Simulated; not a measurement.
# Be3N2 (P-3m1): phonon inputs changed

Which inputs matter for the phonons of Be3N2 (P-3m1), and which break the run?

Main program and level: unnamed code; DFT PBEsol, scalar-relativistic, plane waves, PAW.

### Step 1. Starting point

Symmetry: P-3m1, No. 164, trigonal system. Conventional cell: a = 2.805 Å, b = 2.805 Å, c = 4.633 Å, α = 90.00°, β = 90.00°, γ = 120.00°. Be has 6 N at 2.00 Å nearest. Nearest to Be lie 4 N at 1.68 to 1.84 Å. Nearest to N lie 7 Be at 1.68 to 2.00 Å. Farther neighbours and most contacts between anions are not listed.

Coordinates:

```cif
data_structure
_symmetry_space_group_name_H-M 'P 1'
_symmetry_Int_Tables_number 1
_cell_length_a 2.8051
_cell_length_b 2.8051
_cell_length_c 4.6328
_cell_angle_alpha 90.000
_cell_angle_beta 90.000
_cell_angle_gamma 120.000
_cell_volume 31.57
loop_
_atom_site_label
_atom_site_type_symbol
_atom_site_fract_x
_atom_site_fract_y
_atom_site_fract_z
_atom_site_occupancy
Be1 Be 0.00000 0.00000 0.00000 1
Be2 Be 0.66667 0.33333 0.64908 1
Be3 Be 0.33333 0.66667 0.35092 1
N4 N 0.33333 0.66667 0.74765 1
N5 N 0.66667 0.33333 0.25235 1
```

### Step 2. Linear response at the zone centre

The cell comes from relaxations at this level that are not shown. The zone centre comes first: it holds the modes that light can see, as far as symmetry allows. The response to a homogeneous field gives the Born charges and the dielectric tensor, and its change with displacement the Raman tensors.

input.yaml

```yaml
crystal:
  lattice:
    - [2.8050806161, 0.0, 0.0]
    - [-1.4025403081, 2.4292710732, 0.0]
    - [0.0, 0.0, 4.6328422625]
  atoms:
    - { symbol: Be, position: [0.0, 0.0, 0.0] }
    - { symbol: Be, position: [0.6666666667, 0.3333333333, 0.6490792928] }
    - { symbol: Be, position: [0.3333333333, 0.6666666667, 0.3509207072] }
    - { symbol: "N", position: [0.3333333333, 0.6666666667, 0.7476525402] }
    - { symbol: "N", position: [0.6666666667, 0.3333333333, 0.2523474598] }
kpoints:
  mp_grid: { grid: [12, 12, 8] }
hamiltonian:
  xc: pbesol
scf:
  occupations: { method: fixed }
output:
  eigenvalues: true
phonons:
  method: dfpt
  dielectric: true
  rigid_motions: translations
  raman: true
```

The run is started by

```
> dft run input.yaml --threads 4 --pin off --max-ram 7168MiB --backend cpu --events-out ev --progress --plain --runs-dir out
```

Numbers of over 12 decimals in the logs are rounded to 6 here.

Log:

```text
Engine: dft, aarch64-unknown-linux-gnu
Pseudopotentials: kind: paw
Pseudopotential: Be, paw, valence charge 2, recommended cutoff 420 eV (normal), Be.paw
Pseudopotential: N, paw, valence charge 5, recommended cutoff 420 eV (normal), N.paw
Functional definition: PBEsol
  exchange = pbesol_x
  correlation = pbesol_c
Crystal: 5 atoms, lattice volume = 31.570 Å³
Basis set: ecut = 420 eV, 627 PW (Γ), exchange–correlation on 40×40×64 points (8 copies of the dense FFT grid, shifted against one another)
Bands: 13, of which v1, the nominal top of the filled ones, is band 8 counted from 1 (7 counted from 0)
Symmetry: 12 space group operations
k-points: 320 of 1152 (irreducible under 2 space group operations, time reversal used)
Non-local potential: Be, projectors of the file, l = 0: 2, l = 1: 2, l = 2: 1
Non-local potential: N, projectors of the file, l = 0: 2, l = 1: 2, l = 2: 1
PAW form: soft (Blöchl's): semilocal exchange-correlation on the pseudo side does not see the compensation charge
PAW frozen core: Be, regenerated for the run's functional, and the local potential with it (the file was generated under x = pbe(κ = 0.804, μ = 0.219515), c = pbe(β = 0.066725))
PAW frozen core: N, regenerated for the run's functional, and the local potential with it (the file was generated under x = pbe(κ = 0.804, μ = 0.219515), c = pbe(β = 0.066725))
PAW one-centre angular grid: Be, 110 points (default); XC on 64 Gauss nodes
PAW one-centre angular grid: N, 110 points (default); XC on 64 Gauss nodes
Initial density: superposition of atomic densities (neutral atoms: chi_scale 0, normalization atom), corrected by the library's trained network
Initial wavefunctions: pseudopotential atomic-orbital guess
Functional: x = pbesol(κ = 0.804, μ = 0.123457), c = pbesol(β = 0.046)
SCF iter   1: F=—  HF=-1032.815970 eV  |F-HF|=—  |Δ(HF+E_count)|=         —  Δρ=1.02e-2  dr2=3.34e-2  ethr=1.77e-3  ⟨swp⟩=5.1  Hψ=22517  notcnv=0  defer=907
preconditioner: auto → none  [insulator: Δε(μ)=4.122 eV  Ē_g=14.998 eV  n_scr=2 (ndim 8)  ℏωp=26.4 eV  f_vac=0.000  ε∞_Penn≈4.1]
SCF iter   2: F=—  HF=-1032.807010 eV  |F-HF|=—  |Δ(HF+E_count)|=   8.96e-3  Δρ=3.47e-3  dr2=3.09e-3  ethr=2.09e-4  ⟨swp⟩=2.7  Hψ=9598  notcnv=0  defer=950
SCF iter   3: F=—  HF=-1032.805988 eV  |F-HF|=—  |Δ(HF+E_count)|=   1.02e-3  Δρ=9.35e-4  dr2=1.54e-4  ethr=1.93e-5  ⟨swp⟩=2.0  Hψ=6419  notcnv=0  defer=954
SCF iter   4: F=—  HF=-1032.805935 eV  |F-HF|=—  |Δ(HF+E_count)|=   5.35e-5  Δρ=1.94e-4  dr2=2.85e-5  ethr=9.65e-7  ⟨swp⟩=2.3  Hψ=6418  notcnv=0  defer=535
SCF iter   5: F=—  HF=-1032.805926 eV  |F-HF|=—  |Δ(HF+E_count)|=   9.19e-6  Δρ=3.59e-5  dr2=1.53e-7  ethr=1.78e-7  ⟨swp⟩=2.1  Hψ=5478  notcnv=0  defer=320
SCF iter   6: F=—  HF=-1032.805926 eV  |F-HF|=—  |Δ(HF+E_count)|=   3.29e-7  Δρ=6.08e-6  dr2=7.81e-9  ethr=9.54e-10  ⟨swp⟩=2.5  Hψ=6541  notcnv=0  defer=323
SCF iter   7: F=-1032.805926 eV  HF=-1032.805926 eV  |F-HF|=1.66e-11  |Δ(HF+E_count)|=   1.01e-9  Δρ=5.57e-7  dr2=2.73e-11  ethr=1.00e-12  ⟨swp⟩=8.5  Hψ=25587  notcnv=0
SCF 1 converged in 7 iterations: F = -1032.805926 eV  dr2 = 2.73e-11
  greatest PAW one-centre occupation: 0.779 electrons in one spin orbital (limit 2), on the N atom at site 4 (counted from 0), in its partial waves of l = 0
DFPT response loops at Γ: preconditioner auto → none (the input reference at scf.mixing.eps_inf says where Resta's filter doesn't serve); β = 0.50; Broyden in place of MSR1
── the response to a field inside a basis, on 12×12×8 k-points: an SCF that follows is theirs, and a resumed run solves both again ──
Bands: 9, of which v1, the nominal top of the filled ones, is band 8 counted from 1 (7 counted from 0)
k-points: 312 of 1152 (irreducible under 4 space group operations)
Initial density: handed on by an earlier stage of this run
Initial wavefunctions: pseudopotential atomic-orbital guess (no wavefunctions were taken with the density)
Eigensolver: Dense (312 Hₖ)
SCF iter   1: F=—  HF=-1032.808948 eV  |F-HF|=—  |Δ(HF+E_count)|=         —  Δρ=4.78e-4  dr2=1.03e-5  ethr=1.00e-1
preconditioner: auto → none  [insulator: Δε(μ)=4.265 eV  Ē_g=12.801 eV  n_scr=2 (ndim 8)  ℏωp=26.4 eV  f_vac=0.000  ε∞_Penn≈5.3]
SCF iter   2: F=—  HF=-1032.808955 eV  |F-HF|=—  |Δ(HF+E_count)|=   6.54e-6  Δρ=2.28e-4  dr2=2.69e-6  ethr=6.44e-8
SCF iter   3: F=—  HF=-1032.808957 eV  |F-HF|=—  |Δ(HF+E_count)|=   2.74e-6  Δρ=7.86e-5  dr2=7.22e-7  ethr=1.68e-8
SCF iter   4: F=—  HF=-1032.808957 eV  |F-HF|=—  |Δ(HF+E_count)|=   2.34e-8  Δρ=6.02e-6  dr2=3.53e-9  ethr=4.51e-9
SCF iter   5: F=—  HF=-1032.808957 eV  |F-HF|=—  |Δ(HF+E_count)|=   1.74e-9  Δρ=4.22e-7  dr2=2.09e-10  ethr=2.20e-11
SCF iter   6: F=-1032.808957 eV  HF=-1032.808957 eV  |F-HF|=3.00e-11  |Δ(HF+E_count)|=  5.46e-11  Δρ=1.86e-7  dr2=3.48e-11  ethr=1.31e-12
SCF 1 converged in 6 iterations: F = -1032.808957 eV  dr2 = 3.48e-11
DFPT response loops at Γ: mixed as the last ones told, above
DFPT response loops at Γ: mixed as the last ones told, above
DFPT response loops at Γ: mixed as the last ones told, above
SCF converged after 7 iterations
Free energy (F): -1032.805926 eV
Harris-Foulkes:  -1032.805926 eV  (|F-HF|=1.66e-11)
Internal energy: -1032.805926 eV  (E = F + TS)
E sigma→0 (E₀):  -1032.805926 eV
Fermi energy:    9.356234 eV
--- Per-component energies (eV) ---
  E_band       = 43.338183
  E_kinetic    = 333.134713
  E_local      = -366.593400  (includes V_loc(G=0)·N_el)
  E_nonlocal   = 104.208435
  E_hartree    = 117.363101
  E_xc         = -181.400152
  E_vxc        = -219.101340  (∫ρ·V_xc dr)
  E_paw        = -417.191894  (= ΣΔE_a)
  E_vpaw       = -43.036617  (= ΣTr[D̂ρ^β])
  E_aug_tail   = 0.000188  (compensation charges beyond the density's cutoff)
  E_ewald      = -622.411707
  E_core_change = 0.084792  (= ΣΔE_core)
  E_smearing   = -0.000000  (= −TS)
  E_closure    = -0.000000  (closes the sum)
  Σ components = -1032.805926   (vs F -1032.805926, Δ=0.00e0)
--- Band table (eV; the first three rows and the last of 320) ---
  k-point 0: bands = [... 4 lower, 7.8405, 8.9861, 8.9861, 9.3146, 15.8580, 16.5296, 17.6917, 17.6917, ... 1 higher]
  k-point 1: bands = [... 4 lower, 7.8687, 8.8727, 8.9619, 8.9619, 16.0529, 16.5640, 17.6191, 17.6191, ... 1 higher]
  k-point 2: bands = [... 4 lower, 7.9437, 7.9437, 8.8957, 8.8957, 16.1336, 17.0379, 17.4628, 17.4628, ... 1 higher]
  k-point 319: bands = [... 4 lower, 4.3079, 4.5642, 7.0043, 8.0445, 15.7474, 16.0192, 18.2967, 18.6682, ... 1 higher]
--- Phonons (Γ-DFPT): 6 representative perturbations + reference, on 320 of 1152 k-points (Σ response iterations 17) ---
  k mesh reduced under 2 symmetry operations, with k and −k counted as one. Each operation leaves every solved perturbation unchanged. A smaller set is not considered because the run solves the response to a homogeneous field
  ASR residual: 4.210e-4 → 0.000e0 eV/Å²; symmetrization residual: 1.459e-5 eV/Å²
  ASR residual per site (eV/Å²): 8.49e-5 4.21e-4 4.21e-4 9.62e-5 9.62e-5
  Γ frequencies (cm⁻¹): -90.30 -90.30 0.00 0.00 0.00 267.02 413.93 413.93 586.37 773.65 799.82 809.06 809.06 817.56 817.56
  ε∞ (high-frequency dielectric tensor):
        5.015202     0.000000     0.000000
        0.000000     5.015202    -0.000000
        0.000000    -0.000000     5.608921
  softest optical mode at Γ: -90.30 cm⁻¹; the repairs (sum rule, projections) moved no ω² at Γ by more than (4.39 cm⁻¹)²
  Born effective charges Z* (e; rows j = field, columns β = displacement):
    site 0:
         2.29793    0.00000    0.00000
         0.00000    2.29793   -0.00000
         0.00000   -0.00000    2.50481
    site 1:
         1.59491    0.00000    0.00000
         0.00000    1.59491   -0.00000
         0.00000   -0.00000    1.65066
    site 2:
         1.59491    0.00000    0.00000
         0.00000    1.59491   -0.00000
         0.00000   -0.00000    1.65066
    site 3:
        -2.74387   -0.00000   -0.00000
        -0.00000   -2.74387    0.00000
        -0.00000    0.00000   -2.90306
    site 4:
        -2.74387   -0.00000   -0.00000
        -0.00000   -2.74387    0.00000
        -0.00000    0.00000   -2.90306
  Z* charge neutrality: 9.878e-6 e pre-enforcement
  k-mesh period / interband length: 33.7 Å / 1.49 Å = 22.62 at k = (0.0000, 0.0000, -0.5000), direct gap 7.230 eV — 14 or more, which is no proof of convergence
  Raman tensors (in the event stream and the table raman_tensors.tsv): an entry may err by 3.4e-3 Å², one of the second-order susceptibility by 2.2e-20 pm/V (basis, points and sum rule); their sum over the sites missed zero by 4.441e-16 Å² ahead of its enforcement
  optical modes at Γ without the LO–TO term, one row a degenerate level:
      ω (cm⁻¹)  modes    IR ((D/Å)²/amu)  static Raman (Å⁴/amu)  depolarisation
        -90.30      2            42.4101                 0.0000               —
        267.02      1            57.2073                 0.0000               —
        413.93      2             0.0000                 4.0156           0.750
        586.37      1             0.0000                32.7164           0.210
        773.65      1             0.0000                 3.4474           0.749
        799.82      1             0.5667                 0.0000               —
        809.06      2            60.2756                 0.0000               —
        817.56      2             0.0000                 1.4864           0.750
  optical modes at Γ + LO–TO along q̂ = [1.0000, 0.0000, 0.0000]:
      ω (cm⁻¹)  modes    IR ((D/Å)²/amu)  static Raman (Å⁴/amu)  depolarisation
        -90.30      1            21.2051                 0.0000               —
        267.02      1            57.2073                 0.0000               —
        387.46      1             5.7110                 0.0000               —
        413.93      2             0.0000                 4.0156           0.750
        586.37      1             0.0000                32.7164           0.210
        773.65      1             0.0000                 3.4474           0.749
        799.82      1             0.5667                 0.0000               —
        809.06      1            30.1378                 0.0000               —
        817.56      2             0.0000                 1.4864           0.750
       1089.93      1            45.6318                 0.0000               —
  optical modes at Γ + LO–TO along q̂ = [0.0000, 1.0000, 0.0000]:
      ω (cm⁻¹)  modes    IR ((D/Å)²/amu)  static Raman (Å⁴/amu)  depolarisation
        -90.30      1            21.2051                 0.0000               —
        267.02      1            57.2073                 0.0000               —
        387.46      1             5.7110                 0.0000               —
        413.93      2             0.0000                 4.0156           0.750
        586.37      1             0.0000                32.7164           0.210
        773.65      1             0.0000                 3.4474           0.749
        799.82      1             0.5667                 0.0000               —
        809.06      1            30.1378                 0.0000               —
        817.56      2             0.0000                 1.4864           0.750
       1089.93      1            45.6318                 0.0000               —
  optical modes at Γ + LO–TO along q̂ = [0.0000, 0.0000, 1.0000]:
      ω (cm⁻¹)  modes    IR ((D/Å)²/amu)  static Raman (Å⁴/amu)  depolarisation
        -90.30      2            42.4101                 0.0000               —
        413.93      2             0.0000                 4.0156           0.750
        586.37      1             0.0000                32.7164           0.210
        773.65      1             0.0000                 3.4474           0.749
        783.80      1             6.4205                 0.0000               —
        809.06      2            60.2756                 0.0000               —
        817.56      2             0.0000                 1.4864           0.750
        890.27      1            51.3535                 0.0000               —
```

Wall time 3 min (4 threads of Arm Neoverse V1, shared host); peak memory 1.9 GiB.

The column dr2 measures how far the density is from self-consistency, as an energy; F and HF (Harris–Foulkes) agree once it is small.

Numbers from this step:

```
gap on the k-mesh                                       : 4.224 eV
volume per atom                                         : 6.314 Å³
sum-rule residual before enforcement                    : 4.21e-4 eV/Å²
miss of the charge sum rule                             : 9.88e-6 e
point group                                             : -3m
highest optical mode at the zone centre (no LO-TO term) : 817.6 cm⁻¹
lowest optical zone-centre mode                         : -90.3 cm⁻¹
mean high-frequency dielectric constant                 : 5.213
largest Born charge (third of the trace)                : -2.797 e
top of the zone-centre spectrum with the field          : 1090 cm⁻¹
```

Without the LO-TO term. Patterns of degenerate modes are one choice out of their space. Modes at Γ, with each element's share of the kinetic energy (negative means imaginary):

```tsv
mode	frequency (cm⁻¹)	symmetry	Be %	N %
1	-90.3	Eu	86	14
2	-90.3	Eu	86	14
3	0.0	acoustic	49	51
4	0.0	acoustic	49	51
5	0.0	acoustic	49	51
6	267.0	A2u	54	46
7	413.9	Eg	26	74
8	413.9	Eg	26	74
9	586.4	A1g	58	42
10	773.6	A1g	42	58
11	799.8	A2u	97	3
12	809.1	Eu	65	35
13	809.1	Eu	65	35
14	817.6	Eg	74	26
15	817.6	Eg	74	26
```

Displacements in mode 2 (-90.3 cm⁻¹), the largest set to 1:
```
Be1  1.00 -0.09  0.00
Be2 -0.13  0.01  0.00
Be3 -0.13  0.01  0.00
N4  -0.24  0.02  0.00
N5  -0.24  0.02  0.00
```

Displacements in mode 15 (817.6 cm⁻¹), the largest set to 1:
```
Be1  0.00  0.00  0.00
Be2 -1.00 -0.15  0.00
Be3  1.00  0.15  0.00
N4   0.47  0.07  0.00
N5  -0.47 -0.07  0.00
```

Before it was imposed, the acoustic sum rule was missed by 4.2e-4 eV/Å² and the charge sum rule by 9.9e-6 e. Small misses are needed for a sound result but don't prove that mesh and cutoff are converged. The lowest optical mode is imaginary, 90.3i cm⁻¹, so the energy falls along it.

(Continued in part 2 of 3.)

[Logs are printed without paths, hosts, clocks, repeated set-up lines and the standing remarks that a program may print on its own settings, such as how far it seeks lower states.]

[Hosts, paths, dates, database ids (printed as entryN), source tags and the programs' standing remarks are cut or masked in the printed files.]
